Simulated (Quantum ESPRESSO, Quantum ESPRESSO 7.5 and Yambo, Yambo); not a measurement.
# A GW chain in Yambo: WSeS (2H monolayer (Janus))

Wanted: ground state, empty states, screening and self-energy for WSeS (2H monolayer (Janus)).

Calculated with Quantum ESPRESSO 7.5 and Yambo 5.3.0; PBE and many-body steps on it, plane waves.

**What was measured.**

- Gap 1.84 eV: optical gap, neutral exciton emission from PL; photoluminescence; 300 K; monolayer (non-encapsulated monolayer on SiO2/Si) (“The Defects Genome of 2D Janus Transition Metal Dichalcogenides”, 2024, arxiv:2403.06165).

## (1) The starting structure

The cell holds 3 atoms: 1 W, 1 S and 1 Se. Its edges and angles: a = 3.253 Å, b = 3.253 Å, c = 16.000 Å, α = 90.0°, β = 90.0°, γ = 120.0°. Vacuum lies along c.

The structure was relaxed with PBE. The runs that relaxed it are not among those shown. Spin-orbit coupling is left out unless a step names it.

## (2) Ground state

This step: Quantum ESPRESSO 7.5; DFT, PBE, plane waves, norm-conserving pseudopotentials.

The ground-state density comes first.

pw.in reads:

```
&control
  calculation = 'scf'
  prefix = 'x'
  outdir = 'o'
  pseudo_dir = 'pseudo'
/
&system
  ibrav = 0
  nat = 3
  ntyp = 3
  ecutwfc = 104.0
  nbnd = 27
  force_symmorphic = .true.
/
&electrons
  conv_thr = 1e-10
  electron_maxstep = 80
  mixing_beta = 0.5
/
ATOMIC_SPECIES
  W 183.84 W.upf
  S 32.06 S.upf
  Se 78.971 Se.upf
CELL_PARAMETERS angstrom
  3.2527332703 -0.0000000001 0.0000000000
  -1.6263666351 2.8169496438 0.0000000000
  0.0000000000 0.0000000000 16.0000000000
ATOMIC_POSITIONS crystal
  W 0.3333333333 0.6666666667 0.5036869170
  S 0.6666666667 0.3333333333 0.5997416528
  Se 0.6666666667 0.3333333333 0.3965714302
K_POINTS automatic
  12 12 1 0 0 0
```

Command:

```bash
> OMP_NUM_THREADS=1 mpirun -n 8 pw.x -nk 8 -in pw.in > pw.out
```

The log of the run:

```text
Program PWSCF v.7.5 starts

     This program is part of the open-source Quantum ESPRESSO suite
     for quantum simulation of materials; please cite
         "P. Giannozzi et al., J. Phys.:Condens. Matter 21 395502 (2009);
         "P. Giannozzi et al., J. Phys.:Condens. Matter 29 465901 (2017);
         "P. Giannozzi et al., J. Chem. Phys. 152 154105 (2020);
     in publications or presentations arising from this work. More details at
     Message from routine setup:
     using ibrav=0 with symmetry is DISCOURAGED, use correct ibrav instead

     G-vector sticks info

     bravais-lattice index     =            0
     lattice parameter (alat)  =       6.1468  a.u.
     unit-cell volume          =     989.3367 (a.u.)^3
     number of atoms/cell      =            3
     number of atomic types    =            3
     number of electrons       =        44.00
     number of Kohn-Sham states=           27
     kinetic-energy cutoff     =     104.0000  Ry
     charge density cutoff     =     416.0000  Ry
     scf convergence threshold =      1.0E-10
     mixing beta               =       0.5000
     number of iterations used =            8  plain     mixing
     Exchange-correlation= PBE
                           (   1   4   3   4   0   0   0)

     celldm(1)=   6.146775  celldm(2)=   0.000000  celldm(3)=   0.000000
     celldm(4)=   0.000000  celldm(5)=   0.000000  celldm(6)=   0.000000

     crystal axes: (cart. coord. in units of alat)
               a(1) = (   1.000000  -0.000000   0.000000 )
               a(2) = (  -0.500000   0.866025   0.000000 )
               a(3) = (   0.000000   0.000000   4.918940 )

     reciprocal axes: (cart. coord. in units 2 pi/alat)
               b(1) = (  1.000000  0.577350 -0.000000 )
               b(2) = (  0.000000  1.154701 -0.000000 )
               b(3) = ( -0.000000 -0.000000  0.203296 )
     Pseudo is Norm-conserving + core correction, Zval = 14.0
     Generated using ONCVPSP code by D. R. Hamann
     Using radial grid of 1396 points,  8 beta functions with:
     Pseudo is Norm-conserving + core correction, Zval =  6.0
     Generated using ONCVPSP code by D. R. Hamann
     Using radial grid of 1146 points,  6 beta functions with:
     Pseudo is Norm-conserving + core correction, Zval = 24.0
     Generated using ONCVPSP code by D. R. Hamann
     Using radial grid of 1214 points,  6 beta functions with:
     W                14.00   183.84000     W ( 1.00)
     S                 6.00    32.06000     S ( 1.00)
     Se               24.00    78.97100     Se( 1.00)

      6 Sym. Ops. (no inversion) found

   Cartesian axes

     site n.     atom                  positions (alat units)
         1        W      tau(   1) = (  -0.0000000   0.5773503   2.4776058  )
         2        S      tau(   2) = (   0.5000000   0.2886751   2.9500932  )
         3        Se     tau(   3) = (   0.5000000   0.2886751   1.9507111  )

     number of k points=    19
                       cart. coord. in units 2pi/alat
        k(    1) = (   0.0000000   0.0000000   0.0000000), wk =   0.0138889
        k(    2) = (   0.0000000   0.0962250   0.0000000), wk =   0.0833333
        k(    3) = (   0.0000000   0.1924501   0.0000000), wk =   0.0833333
        k(    4) = (   0.0000000   0.2886751   0.0000000), wk =   0.0833333
        k(    5) = (   0.0000000   0.3849002   0.0000000), wk =   0.0833333
        k(    6) = (   0.0000000   0.4811252   0.0000000), wk =   0.0833333
        k(    7) = (  -0.0000000  -0.5773503   0.0000000), wk =   0.0416667
        k(    8) = (   0.0833333   0.1443376   0.0000000), wk =   0.0833333
        k(    9) = (   0.0833333   0.2405626   0.0000000), wk =   0.1666667
        k(   10) = (   0.0833333   0.3367877   0.0000000), wk =   0.1666667
     [... 7 further rows ...]
        k(   18) = (   0.2500000   0.5292377   0.0000000), wk =   0.1666667
        k(   19) = (   0.3333333   0.5773503   0.0000000), wk =   0.0277778

     Dense  grid:   141497 G-vectors     FFT dimensions: (  40,  40, 200)

     Initial potential from superposition of free atoms

     starting charge      43.9994, renormalised to      44.0000
     Starting wfcs are   27 randomized atomic wfcs

     per-process dynamical memory:   109.5 Mb

     Self-consistent Calculation

     iteration #  1     ecut=   104.00 Ry     beta= 0.50

     Threshold (ethr) on eigenvalues was too large:
     Diagonalizing with lowered threshold

     total energy              =    -850.42910693 Ry
     estimated scf accuracy    <       0.09957872 Ry

     iteration #  2     ecut=   104.00 Ry     beta= 0.50

     total energy              =    -850.41537855 Ry
     estimated scf accuracy    <       0.19019238 Ry

     iteration #  3     ecut=   104.00 Ry     beta= 0.50

     total energy              =    -850.44921006 Ry
     estimated scf accuracy    <       0.05637683 Ry

     iteration #  4     ecut=   104.00 Ry     beta= 0.50

     total energy              =    -850.45466062 Ry
     estimated scf accuracy    <       0.00199609 Ry

     iteration #  5     ecut=   104.00 Ry     beta= 0.50

     total energy              =    -850.45500607 Ry
     estimated scf accuracy    <       0.00252200 Ry

     iteration #  6     ecut=   104.00 Ry     beta= 0.50

     total energy              =    -850.45527852 Ry
     estimated scf accuracy    <       0.00005973 Ry

     iteration #  7     ecut=   104.00 Ry     beta= 0.50

     total energy              =    -850.45529292 Ry
     estimated scf accuracy    <       0.00000700 Ry

     iteration #  8     ecut=   104.00 Ry     beta= 0.50

     total energy              =    -850.45529383 Ry
     estimated scf accuracy    <       0.00000046 Ry

     iteration #  9     ecut=   104.00 Ry     beta= 0.50

     total energy              =    -850.45529397 Ry
     estimated scf accuracy    <       0.00000006 Ry

     iteration # 10     ecut=   104.00 Ry     beta= 0.50

     total energy              =    -850.45529398 Ry
     estimated scf accuracy    <          2.7E-09 Ry

     iteration # 11     ecut=   104.00 Ry     beta= 0.50

     End of self-consistent calculation

          k = 0.0000 0.0000 0.0000 ( 17583 PWs)   bands (ev):

  -206.3350-145.8337-145.8337-145.7891 -72.5243 -46.0289 -46.0289 -45.9901
   -45.9901 -45.9764 -36.7492 -36.6164 -36.6164 -13.2002 -11.7206  -4.6534
    -1.1561  -1.1561  -0.6767   0.2598   0.2598   1.4630   4.4247   4.4247
     4.6620   4.6620   5.8029

          k = 0.0000 0.0962 0.0000 ( 17633 PWs)   bands (ev):

  -206.3350-145.8337-145.8337-145.7891 -72.5235 -46.0289 -46.0285 -45.9902
   -45.9901 -45.9762 -36.7458 -36.6342 -36.6205 -13.0936 -11.6727  -4.5214
    -1.4823  -1.0779  -0.8417   0.1122   0.2504   1.4175   4.2374   4.3195
     4.4814   4.6779   6.0373

          k = 0.0000 0.1925 0.0000 ( 17645 PWs)   bands (ev):

  -206.3350-145.8337-145.8337-145.7891 -72.5213 -46.0289 -46.0276 -45.9906
   -45.9903 -45.9757 -36.7367 -36.6826 -36.6319 -12.7884 -11.5367  -4.1593
    -2.1650  -1.3692  -0.9379  -0.1462   0.1127   1.1832   3.7130   4.2417
     4.2727   5.0887   6.4706

          k = 0.0000 0.2887 0.0000 ( 17667 PWs)   bands (ev):

     [... further k-points ...]

     highest occupied, lowest unoccupied level (ev):     1.5290    3.2240

!    total energy              =    -850.45529398 Ry
     estimated scf accuracy    <          5.6E-11 Ry

     The total energy is the sum of the following terms:
     one-electron contribution =   -2606.54653851 Ry
     hartree contribution      =    1271.34013327 Ry
     xc contribution           =     -97.21400230 Ry
     ewald contribution        =     581.96511356 Ry

     convergence has been achieved in  11 iterations

     XML data file, charge density, pseudopotentials, collected wavefunctions

=------------------------------------------------------------------------------=
   JOB DONE.
=------------------------------------------------------------------------------=
```

The job ended after 24 s (8 MPI ranks of Arm Neoverse V2, shared host; peak memory 1.4 GiB; 3.2 min of CPU time).

This step gave:

```yaml
total_energy: -11571.0337 eV
gap: 1.695 eV
k_of_the_valence_top: 0.3333, 0.3333, 0
k_of_the_conduction_bottom: 0.3333, 0.3333, 0
least_direct_gap: 1.695 eV
```

The gap is direct, at (0.333, 0.333, 0.000).

## (3) Bands along the symmetry lines

Levels along a band path, at the cheap level, show where the edges lie and whether the meshes to come will hold them.

pw.in reads:

```
&control
  calculation = 'bands'
  prefix = 'x'
  outdir = 'o'
  pseudo_dir = 'pseudo'
/
&system
  ibrav = 0
  nat = 3
  ntyp = 3
  ecutwfc = 104.0
  nbnd = 28
  force_symmorphic = .true.
/
&electrons
  conv_thr = 1e-9
  electron_maxstep = 80
  diago_full_acc = .true.
  diago_thr_init = 5e-6
/
ATOMIC_SPECIES
  W 183.84 W.upf
  S 32.06 S.upf
  Se 78.971 Se.upf
CELL_PARAMETERS angstrom
  3.2527332703 -0.0000000001 0.0000000000
  -1.6263666351 2.8169496438 0.0000000000
  0.0000000000 0.0000000000 16.0000000000
ATOMIC_POSITIONS crystal
  W 0.3333333333 0.6666666667 0.5036869170
  S 0.6666666667 0.3333333333 0.5997416528
  Se 0.6666666667 0.3333333333 0.3965714302
K_POINTS crystal
  25
  0.00000000 0.00000000 0.00000000 1
  0.06250000 0.00000000 0.00000000 1
  0.12500000 0.00000000 0.00000000 1
  0.18750000 0.00000000 0.00000000 1
  0.25000000 0.00000000 0.00000000 1
  0.31250000 0.00000000 0.00000000 1
  0.37500000 0.00000000 0.00000000 1
  0.43750000 0.00000000 0.00000000 1
  0.50000000 0.00000000 0.00000000 1
  0.47916667 0.04166667 0.00000000 1
  0.45833333 0.08333333 0.00000000 1
  0.43750000 0.12500000 0.00000000 1
  0.41666666 0.16666666 0.00000000 1
  0.39583333 0.20833333 0.00000000 1
  0.37500000 0.25000000 0.00000000 1
  0.35416666 0.29166666 0.00000000 1
  0.33333333 0.33333333 0.00000000 1
  0.29166666 0.29166666 0.00000000 1
  0.25000000 0.25000000 0.00000000 1
  0.20833333 0.20833333 0.00000000 1
  0.16666666 0.16666666 0.00000000 1
  0.12500000 0.12500000 0.00000000 1
  0.08333333 0.08333333 0.00000000 1
  0.04166667 0.04166667 0.00000000 1
  0.00000000 0.00000000 0.00000000 1
```

The log of the run:

```text
[banner, memory and clock lines left out]
Program PWSCF v.7.5 starts

     Atomic positions and unit cell read from directory:
     o/x.save/

     Message from routine setup:
     using ibrav=0 with symmetry is DISCOURAGED, use correct ibrav instead

     G-vector sticks info

     bravais-lattice index     =            0
     lattice parameter (alat)  =       6.1468  a.u.
     unit-cell volume          =     989.3367 (a.u.)^3
     number of atoms/cell      =            3
     number of atomic types    =            3
     number of electrons       =        44.00
     number of Kohn-Sham states=           28
     kinetic-energy cutoff     =     104.0000  Ry
     charge density cutoff     =     416.0000  Ry
     Exchange-correlation= PBE
                           (   1   4   3   4   0   0   0)

     celldm(1)=   6.146775  celldm(2)=   0.000000  celldm(3)=   0.000000
     celldm(4)=   0.000000  celldm(5)=   0.000000  celldm(6)=   0.000000

     crystal axes: (cart. coord. in units of alat)
               a(1) = (   1.000000  -0.000000   0.000000 )
               a(2) = (  -0.500000   0.866025   0.000000 )
               a(3) = (   0.000000   0.000000   4.918940 )

     reciprocal axes: (cart. coord. in units 2 pi/alat)
               b(1) = (  1.000000  0.577350 -0.000000 )
               b(2) = (  0.000000  1.154701 -0.000000 )
               b(3) = ( -0.000000 -0.000000  0.203296 )
     Pseudo is Norm-conserving + core correction, Zval = 14.0
     Generated using ONCVPSP code by D. R. Hamann
     Using radial grid of 1396 points,  8 beta functions with:
     Pseudo is Norm-conserving + core correction, Zval =  6.0
     Generated using ONCVPSP code by D. R. Hamann
     Using radial grid of 1146 points,  6 beta functions with:
     Pseudo is Norm-conserving + core correction, Zval = 24.0
     Generated using ONCVPSP code by D. R. Hamann
     Using radial grid of 1214 points,  6 beta functions with:
     W                14.00   183.84000     W ( 1.00)
     S                 6.00    32.06000     S ( 1.00)
     Se               24.00    78.97100     Se( 1.00)

      6 Sym. Ops. (no inversion) found

   Cartesian axes

     site n.     atom                  positions (alat units)
         1        W      tau(   1) = (  -0.0000000   0.5773503   2.4776058  )
         2        S      tau(   2) = (   0.5000000   0.2886751   2.9500932  )
         3        Se     tau(   3) = (   0.5000000   0.2886751   1.9507111  )

     number of k points=    25
                       cart. coord. in units 2pi/alat
        k(    1) = (   0.0000000   0.0000000   0.0000000), wk =   0.0800000
        k(    2) = (   0.0625000   0.0360844   0.0000000), wk =   0.0800000
        k(    3) = (   0.1250000   0.0721688   0.0000000), wk =   0.0800000
[...]
[... 13 further rows ...]
        k(   24) = (   0.0416667   0.0721688   0.0000000), wk =   0.0800000
        k(   25) = (   0.0000000   0.0000000   0.0000000), wk =   0.0800000

     Dense  grid:   141497 G-vectors     FFT dimensions: (  40,  40, 200)

     The potential is recalculated from file :
     o/x.save/charge-density

     Starting wfcs are   27 randomized atomic wfcs +    1 random wfcs

     Band Structure Calculation

     End of band structure calculation

          k = 0.0000 0.0000 0.0000 ( 17583 PWs)   bands (ev):

  -206.3351-145.8337-145.8337-145.7892 -72.5244 -46.0289 -46.0289 -45.9901
   -45.9901 -45.9764 -36.7493 -36.6164 -36.6164 -13.2003 -11.7206  -4.6534
    -1.1561  -1.1561  -0.6767   0.2598   0.2598   1.4630   4.4247   4.4247
     4.6619   4.6620   5.8027   6.6161

          k = 0.0625 0.0361 0.0000 ( 17637 PWs)   bands (ev):

  -206.3351-145.8337-145.8337-145.7892 -72.5239 -46.0289 -46.0287 -45.9902
   -45.9902 -45.9763 -36.7473 -36.6266 -36.6188 -13.1400 -11.6935  -4.5786
[...]
4.4899   4.6389   5.9512   6.7176

          k = 0.1250 0.0722 0.0000 ( 17649 PWs)   bands (ev):

  -206.3351-145.8337-145.8337-145.7892 -72.5226 -46.0289 -46.0282 -45.9904
[...]
4.3773   4.8598   6.2347   6.9499

[...]
k = 0.0417 0.0722 0.0000 ( 17640 PWs)   bands (ev):

  -206.3351-145.8337-145.8337-145.7892 -72.5238 -46.0289 -46.0287 -45.9903
[...]
4.4989   4.6495   5.9904   6.7442

          k = 0.0000 0.0000 0.0000 ( 17583 PWs)   bands (ev):

  -206.3351-145.8337-145.8337-145.7892 -72.5244 -46.0289 -46.0289 -45.9901
   -45.9901 -45.9764 -36.7493 -36.6164 -36.6164 -13.2003 -11.7206  -4.6534
    -1.1561  -1.1561  -0.6767   0.2598   0.2598   1.4630   4.4247   4.4247
     4.6619   4.6619   5.8026   6.6163

     XML data file, pseudopotentials, collected wavefunctions
```

It took 8.9 s on 8 MPI ranks; peak memory 1.1 GiB; 71 s of CPU time.

Numbers from this step:

```
gap                        : 1.695 eV
k of the valence top       : 0.3333, 0.3333, 0
k of the conduction bottom : 0.3333, 0.3333, 0
least direct gap           : 1.695 eV
```

The gap is 1.695 eV, as in the run before at this level.

Electronic bands along the path, in eV, zero at the top of the highest filled band:

```csv
point,band 19,band 20,band 21,band 22,band 23,band 24,band 25,band 26
Γ,-2.21,-1.27,-1.27,-0.07,2.90,2.90,3.13,3.13
halfway,-2.59,-1.71,-1.61,-0.79,2.06,2.48,3.05,4.00
M,-3.19,-2.12,-1.03,-0.90,2.61,2.95,3.82,4.53
halfway,-3.34,-2.70,-2.12,-0.36,2.31,3.23,3.63,4.44
K,-3.79,-3.24,-2.32,0.00,1.70,3.10,3.74,5.17
halfway,-3.27,-2.07,-1.42,-0.70,1.82,2.57,2.89,4.35
Γ,-2.21,-1.27,-1.27,-0.07,2.90,2.90,3.13,3.13
```

(Continued in part 2 of 3.)

[Paths, hosts, dates, memory and timing lines, banners, echoed tables and standing remarks are left out of the program output.]

[Logs are printed without paths, hosts, clocks, repeated set-up lines and the standing remarks that a program may print on its own settings, such as how far it seeks lower states.]

[Runs of the session that timed out or met a known fault of the program may be left out.]

[Hosts, paths, dates, database ids (printed as entryN), source tags and the programs' standing remarks are cut or masked in the printed files.]
